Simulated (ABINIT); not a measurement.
# Te2W (P6_3/mmc): changed settings of a GW run in ABINIT

Aim: change inputs of a GW run on Te2W (P6_3/mmc) and see what moves.

Method: PBEsol and many-body steps on it, plane waves, in ABINIT 10.8.3.

### 1. The structure

It takes space group P6_3/mmc (No. 194, hexagonal). The conventional cell has a = 3.562 Å, b = 3.562 Å, c = 14.847 Å, α = 90.00°, β = 90.00°, γ = 120.00°. Nearest to Te lie 3 W at 2.73 Å. Nearest to W lie 6 Te at 2.73 Å. Farther neighbours and most contacts between anions are not listed.

The cell and positions are those that the Materials Project relaxed with its own functionals (PBE, PBE+U or r2SCAN), kept fixed. Spin-orbit coupling is left out unless a step names it.

### 2. Screening, 3×3×1 mesh, 272 bands, screening to 152.4 eV

This step: ABINIT 10.8.3; RPA screening on PBEsol, plane waves, norm-conserving pseudopotentials.

The RPA dielectric matrix is built and inverted for each q.

Input file run.abi:

```
acell 3*1.0 Angstrom
rprim 
  3.561546647824 -0.000000000006 0.000000000000
  -1.780773323907 3.084389873782 0.000000000000
  0.000000000000 0.000000000000 14.847225700000
ntypat 2
znucl 52 74
natom 6
typat 1 1 1 1 2 2
xred 
  0.333333333333 0.666666666667 0.870815100000
  0.666666666667 0.333333333333 0.129184900000
  0.666666666667 0.333333333333 0.370815100000
  0.333333333333 0.666666666667 0.629184900000
  0.333333333333 0.666666666667 0.250000000000
  0.666666666667 0.333333333333 0.750000000000
pp_dirpath "pseudos"
pseudos "Te.upf, W.upf"
ecut 34
ngkpt 3 3 1
nshiftk 1
shiftk 0 0 0
kptopt 1
chksymbreak 0
istwfk *1
occopt 1
irdwfk 1
optdriver 3
nband 272
ecuteps 5.6
inclvkb 2
awtr 1
symchi 1
indata_prefix "in"
outdata_prefix "out"
tmpdata_prefix "tmp"
```

Started as:

```console
$ OMP_NUM_THREADS=1 mpirun -n 8 abinit run.abi > log
```

Output:

```text
.Version 10.8.3 of ABINIT. v10.8.2 released Aug 2026.

 Symmetries : space group P6_3/m m c (#194); Bravais hP (primitive hexag.)
[... echo of the input left out ...]
== DATASET  1 ==================================================================
-   mpi_nproc: 8, omp_nthreads: 1 (-1 if OMP is not activated)

--- !DatasetInfo
iteration_state: {dtset: 1, }
dimensions: {natom: 6, nkpt: 3, mband: 272, nsppol: 1, nspinor: 1, nspden: 1, mpw: 10443, }
cutoff_energies: {ecut:  34.0, pawecutdg:  -1.0, }
electrons: {nelect:   9.20000000E+01, charge:   0.00000000E+00, occopt:   1.00000000E+00, tsmear:   1.00000000E-02, }

 SCREENING: Calculation of the susceptibility and dielectric matrices

 Based on a program developped by R.W. Godby, V. Olevano, G. Onida, and L. Reining.
 Incorporated in ABINIT by V. Olevano, G.-M. Rignanese, and M. Torrent.
.Using double precision arithmetic ; gwpc =  8

[... cell and pseudopotentials left out ...]
--------------------------------------------------------------------------------

 ==== K-mesh for the wavefunctions ====
 Number of points in the irreducible wedge :     3
[... list of points left out ...]
 Together with 24 symmetry operations and time-reversal symmetry
 yields     9 points in the full Brillouin Zone.

 ==== Q-mesh for the screening function ====
 Number of points in the irreducible wedge :     3
[... list of points left out ...]
 Together with 24 symmetry operations and time-reversal symmetry
 yields     9 points in the full Brillouin Zone.

 setmesh: FFT mesh size selected  =    24x   24x  108
          total number of points  =        62208

 vcoul_init : cutoff-mode = AUXILIARY_FUNCTION
 q-points for optical limit:   1
     1)      0.000010    0.000020    0.000030

- screening: taking advantage of time-reversal symmetry
- Maximum band index for partially occupied states nbvw = 46
- Remaining bands to be divided among processors   nbcw = 226
- Number of bands treated by each node ~28

 Number of electrons calculated from density =   92.0000; Expected =   92.0000
 average of density, n =  0.083587
 r_s =    1.4188
 omega_plasma =   27.8885 [eV]

 calculating chi0 at frequencies [eV] :
  1    0.000000E+00    0.000000E+00
  2    0.000000E+00    2.788846E+01

--------------------------------------------------------------------------------
  q-point number  1        q = ( 0.000000, 0.000000, 0.000000) [r.l.u.]
--------------------------------------------------------------------------------
[... chi0 elements left out ...]
 For q-point:  0.000010 0.000020 0.000030
  dielectric constant =  27.5445
  dielectric constant without local fields =  32.0707

  Average fulfillment of the sum rule on Im[epsilon] for q-point    1 :     87.21  [%]
[... wings left out ...]
  q-point number  2        q = ( 0.333333, 0.000000, 0.000000) [r.l.u.]
--------------------------------------------------------------------------------
[... chi0 elements left out ...]
  Average fulfillment of the sum rule on Im[epsilon] for q-point    2 :     81.54  [%]

 [... 1 further q-points ...]
```

Elapsed: 2.3 min, on 8 MPI ranks of Intel Xeon Platinum 8488C (Sapphire Rapids), shared host; peak memory 3.8 GiB.

Numbers from this step:

```yaml
eps_infinity_with_local_fields_on_this_mesh_along_the_program_s_q_direction: 27.54
the_same_without_local_fields: 32.07
plasma_frequency: 27.89 eV
plane_waves_in_the_screening_matrix: 713
```

Local fields lower ε∞ by 14 %. On a Γ-centred mesh this coarse the value itself is usually too large, while a short band sum pulls it down.

### 3. Base

The self-energy is evaluated for the states that the input lists, and the levels follow from it, in one-shot runs by the linearised quasiparticle equation.

This step: G0W0 on PBEsol, plane waves, norm-conserving pseudopotentials.

run.abi: that of step 2 with these lines changed.

```diff
@@ -27,8 +27,17 @@
 irdwfk 1
-optdriver 3
+optdriver 4
 nband 272
+gwcalctyp 0
+ecutsigx 34
+symsigma 1
+nkptgw 2
+kptgw 
+  0.3333333333 0.3333333333 0.0000000000
+  0.0000000000 0.0000000000 0.0000000000
+bdgw 
+  45 48
+  45 48
 ecuteps 5.6
-inclvkb 2
-awtr 1
-symchi 1
+irdscr 1
+ppmodel 1
 indata_prefix "in"
```

Output:

```text
.Version 10.8.3 of ABINIT. v10.8.2 released Aug 2026.

 Symmetries : space group P6_3/m m c (#194); Bravais hP (primitive hexag.)
[... echo of the input left out ...]
== DATASET  1 ==================================================================
-   mpi_nproc: 8, omp_nthreads: 1 (-1 if OMP is not activated)

--- !DatasetInfo
iteration_state: {dtset: 1, }
dimensions: {natom: 6, nkpt: 3, mband: 272, nsppol: 1, nspinor: 1, nspden: 1, mpw: 10443, }
cutoff_energies: {ecut:  34.0, pawecutdg:  -1.0, }
electrons: {nelect:   9.20000000E+01, charge:   0.00000000E+00, occopt:   1.00000000E+00, tsmear:   1.00000000E-02, }

 SIGMA: Calculation of the GW corrections

 Based on a program developped by R.W. Godby, V. Olevano, G. Onida, and L. Reining.
 Incorporated in ABINIT by V. Olevano, G.-M. Rignanese, and M. Torrent.
.Using double precision arithmetic ; gwpc =  8

[... cell and pseudopotentials left out ...]
--------------------------------------------------------------------------------

 ==== K-mesh for the wavefunctions ====
 Number of points in the irreducible wedge :     3
[... list of points left out ...]
 Together with 24 symmetry operations and time-reversal symmetry
 yields     9 points in the full Brillouin Zone.

 ==== Q-mesh for screening function ====
 Number of points in the irreducible wedge :     3
[... list of points left out ...]
 Together with 24 symmetry operations and time-reversal symmetry
 yields     9 points in the full Brillouin Zone.

 vcoul_init : cutoff-mode = AUXILIARY_FUNCTION
 q-points for optical limit:   1
     1)      0.000010    0.000020    0.000030
 setmesh: FFT mesh size selected  =    32x   32x  150
          total number of points  =       153600

 Number of electrons calculated from density =   92.0000; Expected =   92.0000
 average of density, n =  0.083587
 r_s =    1.4188
 omega_plasma =   27.8885 [eV]

 === KS Band Gaps ===
  >>>> For spin  1
   Minimum direct gap =   0.9397 [eV], located at k-point      :   0.3333  0.3333  0.0000
   Fundamental gap    =   0.9397 [eV], Top of valence bands at :   0.3333  0.3333  0.0000
                                       Bottom of conduction at :   0.3333  0.3333  0.0000
 SIGMA fundamental parameters:
 PLASMON POLE MODEL  1
 number of plane-waves for SigmaX                10399
 number of plane-waves for SigmaC and W            713
 number of plane-waves for wavefunctions         10399
 number of bands                                   272
 number of independent spin polarizations            1
 number of spinorial components                      1
 number of k-points in IBZ                           3
 number of q-points in IBZ                           3
 number of symmetry operations                      24
 number of k-points in BZ                            9
 number of q-points in BZ                            9
 number of frequencies for dSigma/dE                 9
 frequency step for dSigma/dE [eV]                0.25
 number of omega for Sigma on real axis              0
 max omega for Sigma on real axis  [eV]           0.00
 zcut for avoiding poles [eV]                     0.10

 EPSILON^-1 parameters (SCR file):
 dimension of the eps^-1 matrix on file            713
 dimension of the eps^-1 matrix used               713
 number of plane-waves for wavefunctions         10399
 number of bands                                   272
 number of q-points in IBZ                           3
 number of frequencies                               2
 number of real frequencies                          1
 number of imag frequencies                          1

 matrix elements of self-energy operator (all in [eV])

 Perturbative Calculation

--- !SelfEnergy_ee
iteration_state: {dtset: 1, }
kpoint     : [   0.333,    0.333,    0.000, ]
spin       : 1
KS_gap     :    0.940
QP_gap     :    1.531
Delta_QP_KS:    0.591
data: !SigmaeeData |
     Band     E0 <VxcDFT>   SigX SigC(E0)      Z dSigC/dE  Sig(E)    E-E0       E
       45   7.168 -14.377 -15.386   1.004   0.775  -0.290 -14.381  -0.004   7.164
       46   7.323 -14.879 -15.848   0.992   0.774  -0.292 -14.862   0.017   7.340
       47   8.263 -15.555 -10.612  -4.152   0.769  -0.300 -14.946   0.608   8.871
       48   8.263 -15.555 -10.612  -4.152   0.769  -0.300 -14.946   0.608   8.871

--- !SelfEnergy_ee
iteration_state: {dtset: 1, }
kpoint     : [   0.000,    0.000,    0.000, ]
spin       : 1
KS_gap     :    3.023
QP_gap     :    2.941
Delta_QP_KS:   -0.082
data: !SigmaeeData |
     Band     E0 <VxcDFT>   SigX SigC(E0)      Z dSigC/dE  Sig(E)    E-E0       E
       45   6.478 -13.801 -14.633   0.855   0.777  -0.286 -13.783   0.018   6.496
       46   7.254 -15.013 -15.556   0.608   0.776  -0.288 -14.962   0.051   7.304
       47  10.277 -13.982 -10.386  -3.635   0.790  -0.266 -14.013  -0.031  10.246
       48  10.277 -13.982 -10.386  -3.635   0.790  -0.266 -14.013  -0.031  10.246

== END DATASET(S) ==============================================================
================================================================================

 -outvars: echo values of variables after computation  --------
           etotal      0.0000000000E+00
            nband         272
             nkpt           3
          spgroup         194
 [... the other variables as echoed above ...]

 Calculation completed.
```

Run time: 32 s. Hardware: 8 MPI ranks; peak memory 2.8 GiB.

Numbers from this step:

```
G0W0 gap on the points computed              : 1.531 eV
starting gap on the mesh                     : 0.9396 eV
k of the valence top                         : 0.3333, 0.3333, 0
k of the conduction bottom                   : 0.3333, 0.3333, 0
Z at the valence top                         : 0.774
Z at the conduction bottom                   : 0.769
least direct G0W0 gap on the computed points : 1.531 eV
```

The gap on the mesh goes from 0.94 eV to 1.53 eV, a correction of +0.59 eV.

### 4. Coulomb singularity

run.abi: that of step 3 with these lines changed.

```diff
@@ -42,2 +42,3 @@
 ppmodel 1
+gw_icutcoul 3
 indata_prefix "in"
```

Output:

```text
.Version 10.8.3 of ABINIT. v10.8.2 released Aug 2026.

 Symmetries : space group P6_3/m m c (#194); Bravais hP (primitive hexag.)
[... echo of the input left out ...]
== DATASET  1 ==================================================================
-   mpi_nproc: 8, omp_nthreads: 1 (-1 if OMP is not activated)

--- !DatasetInfo
iteration_state: {dtset: 1, }
dimensions: {natom: 6, nkpt: 3, mband: 272, nsppol: 1, nspinor: 1, nspden: 1, mpw: 10443, }
cutoff_energies: {ecut:  34.0, pawecutdg:  -1.0, }
electrons: {nelect:   9.20000000E+01, charge:   0.00000000E+00, occopt:   1.00000000E+00, tsmear:   1.00000000E-02, }

 SIGMA: Calculation of the GW corrections

 Based on a program developped by R.W. Godby, V. Olevano, G. Onida, and L. Reining.
 Incorporated in ABINIT by V. Olevano, G.-M. Rignanese, and M. Torrent.
.Using double precision arithmetic ; gwpc =  8

[... cell and pseudopotentials left out ...]
--------------------------------------------------------------------------------

 ==== K-mesh for the wavefunctions ====
 Number of points in the irreducible wedge :     3
[... list of points left out ...]
 Together with 24 symmetry operations and time-reversal symmetry
 yields     9 points in the full Brillouin Zone.

 ==== Q-mesh for screening function ====
 Number of points in the irreducible wedge :     3
[... list of points left out ...]
 Together with 24 symmetry operations and time-reversal symmetry
 yields     9 points in the full Brillouin Zone.

 vcoul_init : cutoff-mode = CRYSTAL
 q-points for optical limit:   1
     1)      0.000010    0.000020    0.000030
 setmesh: FFT mesh size selected  =    32x   32x  150
          total number of points  =       153600

 Number of electrons calculated from density =   92.0000; Expected =   92.0000
[...]
number of omega for Sigma on real axis              0
 max omega for Sigma on real axis  [eV]           0.00
 zcut for avoiding poles [eV]                     0.10

 EPSILON^-1 parameters (SCR file):
 dimension of the eps^-1 matrix on file            713
 dimension of the eps^-1 matrix used               713
 number of plane-waves for wavefunctions         10399
 number of bands                                   272
 number of q-points in IBZ                           3
 number of frequencies                               2
 number of real frequencies                          1
 number of imag frequencies                          1

 matrix elements of self-energy operator (all in [eV])

 Perturbative Calculation

--- !SelfEnergy_ee
iteration_state: {dtset: 1, }
kpoint     : [   0.333,    0.333,    0.000, ]
spin       : 1
KS_gap     :    0.940
QP_gap     :    1.522
Delta_QP_KS:    0.582
data: !SigmaeeData |
     Band     E0 <VxcDFT>   SigX SigC(E0)      Z dSigC/dE  Sig(E)    E-E0       E
       45   7.168 -14.377 -14.903   0.771   0.783  -0.278 -14.185   0.192   7.360
       46   7.323 -14.879 -15.366   0.759   0.781  -0.280 -14.666   0.212   7.535
       47   8.263 -15.555 -10.612  -3.920   0.777  -0.288 -14.760   0.795   9.057
[...]
--- !SelfEnergy_ee
iteration_state: {dtset: 1, }
kpoint     : [   0.000,    0.000,    0.000, ]
spin       : 1
KS_gap     :    3.023
QP_gap     :    2.930
Delta_QP_KS:   -0.093
data: !SigmaeeData |
     Band     E0 <VxcDFT>   SigX SigC(E0)      Z dSigC/dE  Sig(E)    E-E0       E
[...]
47  10.277 -13.982 -10.386  -3.403   0.798  -0.254 -13.828   0.154  10.431
       48  10.277 -13.982 -10.386  -3.403   0.798  -0.254 -13.828   0.154  10.431

== END DATASET(S) ==============================================================
================================================================================

 -outvars: echo values of variables after computation  --------
           etotal      0.0000000000E+00
            nband         272
             nkpt           3
          spgroup         194
 [... the other variables as echoed above ...]

 Calculation completed.
```

It took 40 s on 8 MPI ranks; peak memory 2.8 GiB.

Numbers from this step:

* G0W0 gap on the points computed: 1.522 eV
* starting gap on the mesh: 0.9396 eV
* k of the valence top: 0.3333, 0.3333, 0
* k of the conduction bottom: 0.3333, 0.3333, 0
* Z at the valence top: 0.781
* Z at the conduction bottom: 0.777
* least direct G0W0 gap on the computed points: 1.522 eV

Against G0W0 in ABINIT (3×3×1 mesh, 272 bands, screening to 152.4 eV, Godby-Needs plasmon pole), the gap moves by −0.009 eV.

### 5. Side by side

Times are wall times on 8 MPI ranks of Intel Xeon Platinum 8488C (Sapphire Rapids), shared host, good to a factor of about two. A run's time includes the screening step that it read.

```
                run   mesh  bands  screening cutoff (eV)  DFT gap (eV)  gap on the mesh (eV)  direct (eV)  ε∞ used     time
               base  3×3×1    272                  152.4         0.940                 1.531        1.531    27.54  2.8 min
Coulomb singularity  3×3×1    272                  152.4         0.940                 1.522        1.522    27.54  2.9 min
```

### 6. Summary of results

| Quantity | Value |
| --- | --- |
| base | 1.531 eV |
| Coulomb singularity | 1.522 eV |
| known limits | not at the basis limit; exchange with frozen shells missing; mesh may overstate the screening; no spin-orbit coupling; coarse k mesh |

What this shows: Coulomb singularity: −0.009 eV against base (keys changed: gw_icutcoul). Bands and cutoff are finite, so the gap is not at the basis limit. The miss can reach some tenths of an eV and take either sign; the mesh is an error of its own. In the G0W0 runs levels were corrected at 2 k points alone, so a gap called «on the mesh» is the least over those, and an edge elsewhere would be missed. The 3×3×1 mesh is coarse for this cell, which bears on the long-range parts of exchange and screening. The norm-conserving file of at least one element keeps a d shell over frozen s and p shells of the same row. Exchange with those shells is missing from the self-energy, an error of 0.3 to 0.9 eV in cases checked, whose sign depends on which edge lies on those atoms. The RPA ε∞ on this mesh reaches over 25; with a narrow direct gap a coarse mesh can overstate it, and the correction is then too small. The many-body steps are scalar-relativistic: spin-orbit coupling is not in them.

[Paths, hosts, dates, memory and timing lines, banners, echoed tables and standing remarks are left out of the program output.]

[Logs are printed without paths, hosts, clocks, repeated set-up lines and the standing remarks that a program may print on its own settings, such as how far it seeks lower states.]

[Runs of the session that timed out or met a known fault of the program may be left out.]

[Hosts, paths, dates, database ids (printed as entryN), source tags and the programs' standing remarks are cut or masked in the printed files.]

[G0W0 gaps are taken among the corrected bands and points alone; a level outside them can change the order at an edge.]

[Where the unnamed code stands beside ABINIT at settings called matched, ABINIT's density can come from a denser mesh and the files from another edition; pairs whose starting gaps differed by over 0.03 eV were left out, so agreement reads better than it is.]
